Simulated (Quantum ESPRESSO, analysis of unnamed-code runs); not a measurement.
# Vibrations at H_P in AlP (F-43m) from displaced atoms (Quantum ESPRESSO), part 2 of 2

Aim: the highest vibrational modes at H_P in AlP (F-43m), charge +1, from forces under small displacements. Model: a cell of 54 host atoms with 1 P taken out and 1 H put in.

Quantum ESPRESSO 7.5; Quantum ESPRESSO plane-wave DFT, PBE, GBRV 1.5 PBE potentials; relaxation and finite-displacement force constants of a defect supercell.

So far: The starting structure; Relaxation.

**2. Relaxation (continued)**

Level of this step: Quantum ESPRESSO plane-wave DFT, PBE, GBRV 1.5 PBE potentials; relaxation of all atoms of a defect supercell at fixed charge in a uniform background (Quantum ESPRESSO).

Step by step (22 of 39):

```tsv
step	energy less that of the first step (eV)
0	0.0000
2	-0.2420
4	-0.3054
5	-0.3173
7	-0.3468
9	-0.3686
11	-0.4079
13	-0.4805
14	-0.5344
16	-0.7888
18	-0.9964
20	-1.1217
22	-1.1767
24	-1.2211
25	-1.2356
27	-1.2531
29	-1.2589
31	-1.2631
33	-1.2675
34	-1.2690
36	-1.2702
38	-1.2705
```

The atoms that moved most (Å):

```tsv
atom	dx	dy	dz	length
H28	-0.001	-0.004	1.185	1.185
Al29	0.067	0.086	-0.178	0.209
Al27	-0.071	-0.093	-0.171	0.207
Al33	-0.065	0.075	0.155	0.184
P40	0.100	-0.106	0.023	0.147
Al45	0.071	-0.057	0.110	0.143
P16	-0.074	0.080	0.025	0.112
P10	0.028	-0.011	-0.069	0.076
```

From the first step to the last the energy fell by 1.270 eV, and the largest move was 1.18 Å (H28).

**3. Displaced atoms**

Forces at +u and −u give one row of force constants by a central difference; the threshold is tighter, since small differences of forces are read.

7 atoms, the light atom and those nearest to it (H28, P32, Al33, P34, P44, Al45 and P46) are moved by ±0.015 Å along x, y and z, one at a time: 42 runs. The first:

Input file pw.in:

```
&CONTROL
  calculation = 'scf'
  prefix = 'pwscf'
  outdir = './tmp'
  pseudo_dir = './pseudo'
  tprnfor = .true.
  disk_io = 'low'
/
&SYSTEM
  ibrav = 0
  nat = 54
  ntyp = 3
  ecutwfc = 45
  ecutrho = 360
  nbnd = 114
  occupations = 'smearing'
  smearing = 'fd'
  degauss = 0.00073499
  nspin = 2
  starting_magnetization(1) = 0.1667
  starting_magnetization(2) = 0.1
  starting_magnetization(3) = 0.5
  tot_magnetization = 1
  tot_charge = 1
  nosym = .true.
/
&ELECTRONS
  conv_thr = 1d-09
  electron_maxstep = 100
  mixing_beta = 0.3
  startingpot = 'file'
  startingwfc = 'file'
/
ATOMIC_SPECIES
Al    26.9815 al_pbe_v1.uspp.F.UPF
P     30.9738 p_pbe_v1.5.uspp.F.UPF
H      1.0080 h_pbe_v1.4.uspp.F.UPF
CELL_PARAMETERS angstrom
   0.0000000000    8.2586221311    8.2586221311
   8.2586221311    0.0000000000    8.2586221311
   8.2586221311    8.2586221311    0.0000000000
ATOMIC_POSITIONS crystal
Al    -0.0023082276   -0.0030519248    0.0025979213
P      0.0808509588    0.0802127034    0.0859774514
[... 13 atom lines left out ...]
P      0.0964953353    0.7401147552    0.4147359178
[... 10 atom lines left out ...]
Al     0.3228942532    0.3223195713    0.3353159540
H      0.4877982884    0.4887686701    0.3456524089
Al     0.3228700217    0.3221896505    0.6855680628
[... 3 atom lines left out ...]
Al     0.3511546691    0.6645221343    0.3252228463
[... 11 atom lines left out ...]
Al     0.6651889136    0.3504154755    0.3251246100
[... 8 atom lines left out ...]
P      0.7528202803    0.7520691326    0.7438212944
K_POINTS gamma
```

Command:

```
$ OMP_NUM_THREADS=1 mpirun -n 4 pw.x -in pw.in > pw.out
```

Output:

```text
[shortened: banners, details of potentials and solvers, and blank lines are left out]
[banner, memory and clock lines left out]
     gamma-point specific algorithms are used
     bravais-lattice index     =            0
     lattice parameter (alat)  =      22.0710  a.u.
     unit-cell volume          =    7602.3767 (a.u.)^3
     number of atoms/cell      =           54
     number of atomic types    =            3
     number of electrons       =       211.00 (up: 106.00, down: 105.00)
     number of Kohn-Sham states=          114
     kinetic-energy cutoff     =      45.0000  Ry
     charge density cutoff     =     360.0000  Ry
     scf convergence threshold =      1.0E-09
     mixing beta               =       0.3000
     number of iterations used =            8  plain     mixing
     Exchange-correlation=  SLA  PW   PBX  PBC
                           (   1   4   3   4   0   0   0)
     crystal axes: (cart. coord. in units of alat)
[...]
total energy              =    -587.71621028 Ry
     estimated scf accuracy    <       0.00066696 Ry
     total magnetization       =     1.00 Bohr mag/cell
[...]
iteration # 11     ecut=    45.00 Ry     beta= 0.30
[...]
k = 0.0000 0.0000 0.0000 ( 19391 PWs)   bands (ev):
    -6.6410  -5.6618  -5.6536  -5.6296  -5.6142  -5.5917  -5.5903  -5.5709
[...]
k = 0.0000 0.0000 0.0000 ( 19391 PWs)   bands (ev):
    -6.6313  -5.6435  -5.6401  -5.6174  -5.6066  -5.5848  -5.5830  -5.5703
[...]
the spin up/dw Fermi energies are     6.5092    5.6258 ev
!    total energy              =    -587.71623739 Ry
     estimated scf accuracy    <          7.5E-11 Ry
[...]
total magnetization       =     1.00 Bohr mag/cell
     absolute magnetization    =     1.14 Bohr mag/cell
     convergence has been achieved in  11 iterations
     Forces acting on atoms (cartesian axes, Ry/au):
     atom    1 type  1   force =     0.00010793   -0.00013364    0.00022322
[...]
Total force =     0.002301     Total SCF correction =     0.000010
```

Hardware: 4 MPI ranks of Arm Neoverse V1, shared host.

Force on H28 when it is itself moved (eV/Å):

```tsv
move	Fx	Fy	Fz
−x	0.0338	-0.0111	0.0020
+x	-0.0301	0.0074	0.0021
−y	-0.0074	0.0301	0.0021
+y	0.0111	-0.0338	0.0020
−z	0.0017	-0.0018	0.0253
+z	0.0019	-0.0019	-0.0199
```

**4. The modes**

The force constants among the moved atoms are symmetrised, corrected on the diagonal by the sum over all atoms, weighted by the masses and diagonalised.

Frequencies (cm⁻¹): 144, 180, 190, 196, 235, 284, 296, 298, 306, 307, 317, 322, 327, 333, 371, 377, 427, 429, 642, 646, 869.

The highest, neighbours within 1.3 cm⁻¹ together:

```tsv
mode (cm⁻¹)	modes	mostly on	share
869	1	H28	0.98
646	1	H28	0.98
642	1	H28	0.98
429	1	2 Al atoms	0.57
427	1	2 Al atoms	0.59
377	1	4 P atoms	0.59
371	1	4 P atoms	0.57
333	1	4 P atoms	0.83
```

With one mass changed (modes that lie mostly on that atom and can be followed):

```tsv
atom	new mass (u)	mode (cm⁻¹)	with the new mass (cm⁻¹)	old over new
H28	2.014	869	622	1.398
H28	2.014	646	466	1.387
H28	2.014	642	460	1.397
```

**5. Results**

- atoms displaced: 7
- highest modes: 869, 646, 642, 429 cm⁻¹
- highest mode lies on: H28, share 0.98

In words: The highest mode lies at 869 cm⁻¹, with a share of 0.98 on H28. In the relaxed cell the nearest neighbours of H28 are Al45 at 1.86 Å, Al33 at 1.86 Å and P46 at 3.18 Å. A mass of 2.01 u on H28 moves the 869 cm⁻¹ mode to 622 cm⁻¹, a ratio of 1.398 against 1.414 for the atom alone on a fixed wall. The host's spectrum isn't part of this session; modes inside it are discrete here only because the other atoms are held. Limits: harmonic modes at zero temperature, one cell at the zone centre, and PBE's own bond lengths, which move frequencies by a few per cent; hydrogen in a bridge or a short hydrogen bond is strongly anharmonic, and modes on the outer displaced atoms depend on the cut.

[Logs are printed without paths, hosts, clocks, repeated set-up lines and the standing remarks that a program may print on its own settings, such as how far it seeks lower states.]

[Hosts, paths, dates, database ids (printed as entryN), source tags and the programs' standing remarks are cut or masked in the printed files.]
